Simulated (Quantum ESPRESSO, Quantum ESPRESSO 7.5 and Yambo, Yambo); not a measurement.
# A GW chain in Yambo: Cu2O (Cuprite)

Wanted: ground state, empty states, screening and self-energy for Cu2O (Cuprite).

Main program and level: Quantum ESPRESSO 7.5 and Yambo 5.3.0; LDA and many-body steps on it, plane waves.

Most raw output is cut from this account.

The database entry behind the starting cell differs from later determinations by our own check (0.1 to 0.3 % short, probably kX units), so it need not match the best structure at ambient conditions.

In doubt: a PseudoDojo file used here is known to give poor structures and forces, which bears on pressures, cells, forces and phonons.

### 1. Starting point

Symmetry: Pn-3m, No. 224, cubic system. Conventional cell: a = 4.260 Å, b = 4.260 Å, c = 4.260 Å, α = 90.00°, β = 90.00°, γ = 90.00°. Nearest to Cu lie 2 O at 1.84 Å. Nearest to O lie 4 Cu at 1.84 Å. Farther neighbours and most contacts between anions are not listed.

Structure file:

```cif
data_structure
_symmetry_space_group_name_H-M 'Pn-3m:1'
_symmetry_Int_Tables_number 224
_cell_length_a 4.2600
_cell_length_b 4.2600
_cell_length_c 4.2600
_cell_angle_alpha 90.000
_cell_angle_beta 90.000
_cell_angle_gamma 90.000
_cell_volume 77.31
loop_
_atom_site_label
_atom_site_type_symbol
_atom_site_symmetry_multiplicity
_atom_site_Wyckoff_symbol
_atom_site_fract_x
_atom_site_fract_y
_atom_site_fract_z
_atom_site_occupancy
Cu1 Cu 4 b 0.25000 0.25000 0.25000 1
O1 O 2 a 0.00000 0.00000 0.00000 1
```

The cell and positions come from the Crystallography Open Database and are kept as given unless a step says otherwise.

### 2. Ground state

This step: Quantum ESPRESSO 7.5; DFT, LDA, plane waves, norm-conserving pseudopotentials.

The ground-state density comes first.

The input, pw.in:

```
&control
  calculation = 'scf'
  prefix = 'x'
  outdir = 'o'
  pseudo_dir = 'pseudo'
/
&system
  ibrav = 0
  nat = 6
  ntyp = 2
  ecutwfc = 76.0
  nbnd = 51
  force_symmorphic = .true.
/
&electrons
  conv_thr = 1e-10
  electron_maxstep = 80
  mixing_beta = 0.5
/
ATOMIC_SPECIES
  Cu 63.546 Cu.upf
  O 15.999 O.upf
CELL_PARAMETERS angstrom
  4.2600000000 0.0000000000 0.0000000000
  0.0000000000 4.2600000000 0.0000000000
  0.0000000000 0.0000000000 4.2600000000
ATOMIC_POSITIONS crystal
  Cu 0.2500000000 0.2500000000 0.2500000000
  Cu 0.2500000000 0.7500000000 0.7500000000
  Cu 0.7500000000 0.7500000000 0.2500000000
  Cu 0.7500000000 0.2500000000 0.7500000000
  O 0.0000000000 0.0000000000 0.0000000000
  O 0.5000000000 0.5000000000 0.5000000000
K_POINTS automatic
  6 6 6 0 0 0
```

Launch:

```sh
OMP_NUM_THREADS=1 mpirun -n 8 pw.x -nk 8 -in pw.in > pw.out
```

Wall time 19 s (8 MPI ranks of Arm Neoverse V1, shared host); peak memory 0.8 GiB; 2.5 min of CPU time.

Numbers from this step:

* total energy: -21517.7143 eV
* gap: 0.5079 eV
* k of the valence top: 0, 0, 0
* k of the conduction bottom: 0, 0, 0
* least direct gap: 0.5079 eV

The gap is direct, at Γ.

### 3. Bands along the symmetry lines

The cheap functional maps the bands first; the places of the edges decide which points the dearer methods must see.

The input, pw.in:

```
&control
  calculation = 'bands'
  prefix = 'x'
  outdir = 'o'
  pseudo_dir = 'pseudo'
/
&system
  ibrav = 0
  nat = 6
  ntyp = 2
  ecutwfc = 76.0
  nbnd = 50
  force_symmorphic = .true.
/
&electrons
  conv_thr = 1e-9
  electron_maxstep = 80
  diago_full_acc = .true.
  diago_thr_init = 5e-6
/
ATOMIC_SPECIES
  Cu 63.546 Cu.upf
  O 15.999 O.upf
CELL_PARAMETERS angstrom
  4.2600000000 0.0000000000 0.0000000000
  0.0000000000 4.2600000000 0.0000000000
  0.0000000000 0.0000000000 4.2600000000
ATOMIC_POSITIONS crystal
  Cu 0.2500000000 0.2500000000 0.2500000000
  Cu 0.2500000000 0.7500000000 0.7500000000
  Cu 0.7500000000 0.7500000000 0.2500000000
  Cu 0.7500000000 0.2500000000 0.7500000000
  O 0.0000000000 0.0000000000 0.0000000000
  O 0.5000000000 0.5000000000 0.5000000000
K_POINTS crystal
  50
  0.00000000 0.00000000 0.00000000 1
  0.00000000 0.06250000 0.00000000 1
  0.00000000 0.12500000 0.00000000 1
  0.00000000 0.18750000 0.00000000 1
  0.00000000 0.25000000 0.00000000 1
  0.00000000 0.31250000 0.00000000 1
  0.00000000 0.37500000 0.00000000 1
  0.00000000 0.43750000 0.00000000 1
  0.00000000 0.50000000 0.00000000 1
  0.06250000 0.50000000 0.00000000 1
  0.12500000 0.50000000 0.00000000 1
  0.18750000 0.50000000 0.00000000 1
  0.25000000 0.50000000 0.00000000 1
  0.31250000 0.50000000 0.00000000 1
  0.37500000 0.50000000 0.00000000 1
  0.43750000 0.50000000 0.00000000 1
  0.50000000 0.50000000 0.00000000 1
  0.43750000 0.43750000 0.00000000 1
  0.37500000 0.37500000 0.00000000 1
  0.31250000 0.31250000 0.00000000 1
  0.25000000 0.25000000 0.00000000 1
  0.18750000 0.18750000 0.00000000 1
  0.12500000 0.12500000 0.00000000 1
  0.06250000 0.06250000 0.00000000 1
  0.00000000 0.00000000 0.00000000 1
  0.06250000 0.06250000 0.06250000 1
  0.12500000 0.12500000 0.12500000 1
  0.18750000 0.18750000 0.18750000 1
  0.25000000 0.25000000 0.25000000 1
  0.31250000 0.31250000 0.31250000 1
  0.37500000 0.37500000 0.37500000 1
  0.43750000 0.43750000 0.43750000 1
  0.50000000 0.50000000 0.50000000 1
  0.43750000 0.50000000 0.43750000 1
  0.37500000 0.50000000 0.37500000 1
  0.31250000 0.50000000 0.31250000 1
  0.25000000 0.50000000 0.25000000 1
  0.18750000 0.50000000 0.18750000 1
  0.12500000 0.50000000 0.12500000 1
  0.06250000 0.50000000 0.06250000 1
  0.00000000 0.50000000 0.00000000 1
  0.50000000 0.50000000 0.50000000 1
  0.50000000 0.50000000 0.43750000 1
  0.50000000 0.50000000 0.37500000 1
  0.50000000 0.50000000 0.31250000 1
  0.50000000 0.50000000 0.25000000 1
  0.50000000 0.50000000 0.18750000 1
  0.50000000 0.50000000 0.12500000 1
  0.50000000 0.50000000 0.06250000 1
  0.50000000 0.50000000 0.00000000 1
```

Wall time 8.6 s (8 MPI ranks); peak memory 0.66 GiB; 68 s of CPU time.

This step gave:

| Item | Value |
| --- | --- |
| gap | 0.5079 eV |
| k of the valence top | 0, 0, 0 |
| k of the conduction bottom | 0, 0, 0 |
| least direct gap | 0.5079 eV |

The gap is 0.508 eV, as in the run before at this level.

The electronic bands at the labelled points (eV, zero at the top of the highest filled band):

```csv
point,band 41,band 42,band 43,band 44,band 45,band 46,band 47,band 48
Γ,-1.45,0.00,0.00,0.00,0.51,1.19,1.19,7.82
halfway,-1.50,-1.36,-0.16,-0.16,1.03,2.13,2.56,6.96
X,-1.17,-1.17,-0.42,-0.42,2.23,2.23,4.21,4.21
halfway,-1.22,-1.22,-0.56,-0.56,2.21,2.21,3.87,3.87
M,-1.19,-1.19,-0.67,-0.67,1.89,1.89,3.80,3.80
halfway,-1.46,-1.21,-0.57,-0.30,1.44,2.51,3.13,5.35
Γ,-1.45,0.00,0.00,0.00,0.51,1.19,1.19,7.82
halfway,-1.47,-0.84,-0.84,-0.50,1.83,3.12,3.12,4.57
R,-1.05,-0.54,-0.54,-0.54,2.40,2.40,2.40,4.81
halfway,-1.23,-1.07,-0.73,-0.57,2.28,2.86,3.05,4.44
X,-1.17,-1.17,-0.42,-0.42,2.23,2.23,4.21,4.21
jump to R,-1.05,-0.54,-0.54,-0.54,2.40,2.40,2.40,4.81
halfway,-0.93,-0.93,-0.91,-0.58,1.74,3.25,3.25,3.45
M,-1.19,-1.19,-0.67,-0.67,1.89,1.89,3.80,3.80
```

### 4. Empty states on the mesh, 4×4×4 mesh, 366 bands

The sums over transitions need many empty states on a uniform mesh; this step solves for them.

The input, pw.in:

```
&control
  calculation = 'nscf'
  prefix = 'x'
  outdir = 'o'
  pseudo_dir = 'pseudo'
/
&system
  ibrav = 0
  nat = 6
  ntyp = 2
  ecutwfc = 76.0
  nbnd = 366
  force_symmorphic = .true.
/
&electrons
  conv_thr = 1e-9
  electron_maxstep = 80
  diago_full_acc = .true.
  diago_thr_init = 5e-6
/
ATOMIC_SPECIES
  Cu 63.546 Cu.upf
  O 15.999 O.upf
CELL_PARAMETERS angstrom
  4.2600000000 0.0000000000 0.0000000000
  0.0000000000 4.2600000000 0.0000000000
  0.0000000000 0.0000000000 4.2600000000
ATOMIC_POSITIONS crystal
  Cu 0.2500000000 0.2500000000 0.2500000000
  Cu 0.2500000000 0.7500000000 0.7500000000
  Cu 0.7500000000 0.7500000000 0.2500000000
  Cu 0.7500000000 0.2500000000 0.7500000000
  O 0.0000000000 0.0000000000 0.0000000000
  O 0.5000000000 0.5000000000 0.5000000000
K_POINTS automatic
  4 4 4 0 0 0
```

Launch:

```sh
OMP_NUM_THREADS=1 mpirun -n 8 pw.x -nk 4 -in pw.in > pw.out
```

The job ended after 54 s (8 MPI ranks; peak memory 1.2 GiB).

Numbers from this step:

```
gap                                                           : 0.5079 eV
k of the valence top                                          : 0, 0, 0
k of the conduction bottom                                    : 0, 0, 0
least direct gap                                              : 0.5079 eV
k points computed                                             : 10
lowest point of the top converged band, above the valence top : 139.4170 eV
```

On this mesh the gap is 0.508 eV.

### 5. Conversion and set-up

This step: Yambo 5.3.0; conversion and set-up on LDA, plane waves, norm-conserving pseudopotentials.

The states are converted to the many-body program's format and the q mesh is built.

Launch:

```sh
(cd o/x.save; p2y > p2y.log; mv SAVE ../..); yambo > setup.log
```

### 6. Screening and self-energy, 4×4×4 mesh, 366 bands, screening to 204.1 eV

G0W0 replaces the xc potential by the self-energy, built once from these orbitals. Only a window of levels is corrected, while the sums run over the empty bands that the input names.

This step: G0W0 on LDA, plane waves, norm-conserving pseudopotentials.

The input, gw3.in:

```
HF_and_locXC
gw0
dyson
ppa
em1d
rim_cut
RandQpts= 1000000
RandGvec= 1 RL
EXXRLvcs= 76 Ry
VXCRLvcs= 304 Ry
Chimod= "HARTREE"
% BndsRnXp
 1 | 366 |
%
NGsBlkXp= 15 Ry
% LongDrXp
 1 | 1 | 1 |
%
% GbndRnge
 1 | 366 |
%
DysSolver= "n"
ExtendOut
PPAPntXp= 27.21138 eV
% QPkrange
 1 | 1 | 43 | 46 |
%
```

Launch:

```sh
OMP_NUM_THREADS=1 mpirun -n 8 yambo -F gw3.in -J gw3 -C gw3 > gw3.log
```

Numbers from this step:

| Property | Result |
| --- | --- |
| G0W0 gap on the points computed | 1.380 eV |
| starting gap on the mesh | 0.5079 eV |
| k of the valence top | 0, 0, 0 |
| k of the conduction bottom | 0, 0, 0 |
| least direct G0W0 gap on the computed points | 1.380 eV |
| Z at the valence top | 0.7350 |
| Z at the conduction bottom | 0.7420 |

The gap on the mesh goes from 0.51 eV to 1.38 eV, a correction of +0.87 eV.

Limits: finite bands, cutoff and mesh; d shell near the gap, gap tends to lie low; coarse k mesh. v1 is the top filled band, c1 the lowest empty one. The levels before and after the correction (eV, zero at the valence-band top of each column):

```csv
,conduction bottom,valence top
Kohn-Sham,0.51,0.00
G0W0,1.38,0.00
```

```csv
,level,energy (eV)
Kohn-Sham,Γ v2-v1,0.000
Kohn-Sham,Γ c1,0.508
Kohn-Sham,Γ c2,1.194
G0W0,Γ v2-v1,0.000
G0W0,Γ c1,1.380
G0W0,Γ c2,1.458
```

### 7. Where the time went

Times are wall times on the hardware named with each run, good to a factor of about two.

```csv
step,time,memory (GiB)
ground state,19 s,0.8
bands along the symmetry lines,8.6 s,0.66
empty states on the mesh,54 s,1.2
```

### 8. What came out

```yaml
lda_gap: 0.51 eV, direct
g0w0_gap_on_the_mesh: 1.38 eV
gw_settings: 4×4×4 mesh, 366 bands, screening to 204.1 eV, Godby-Needs plasmon pole
known_limits: not at the basis limit; d shell near the gap, gap tends to lie low; coarse k mesh
```

In words: G0W0 moves the gap on the mesh from 0.51 eV to 1.38 eV (+0.87 eV), with Z of 0.74 and 0.74 at the edges. Only 1 of the mesh's irreducible points was corrected, so a valley elsewhere could overtake. The dearest step here is «screening and self-energy». Bands and cutoff are finite, so the gap is not at the basis limit. The miss can reach some tenths of an eV and take either sign; the mesh is an error of its own. In the G0W0 run levels were corrected at 1 k point alone, so a gap called «on the mesh» is the least over those, and an edge elsewhere would be missed. The 4×4×4 mesh is coarse for this cell, which bears on the long-range parts of exchange and screening. A d shell, filled or nearly so, lies near the gap. One-shot GW converges very slowly in bands there, not always from below, and on a semilocal start the gap tends to come out low; starts rich in exact exchange can overshoot instead.

[Paths, hosts, dates, memory and timing lines, banners, echoed tables and standing remarks are left out of the program output.]

[Logs are printed without paths, hosts, clocks, repeated set-up lines and the standing remarks that a program may print on its own settings, such as how far it seeks lower states.]

[Runs of the session that timed out or met a known fault of the program may be left out.]

[Hosts, paths, dates, database ids (printed as entryN), source tags and the programs' standing remarks are cut or masked in the printed files.]
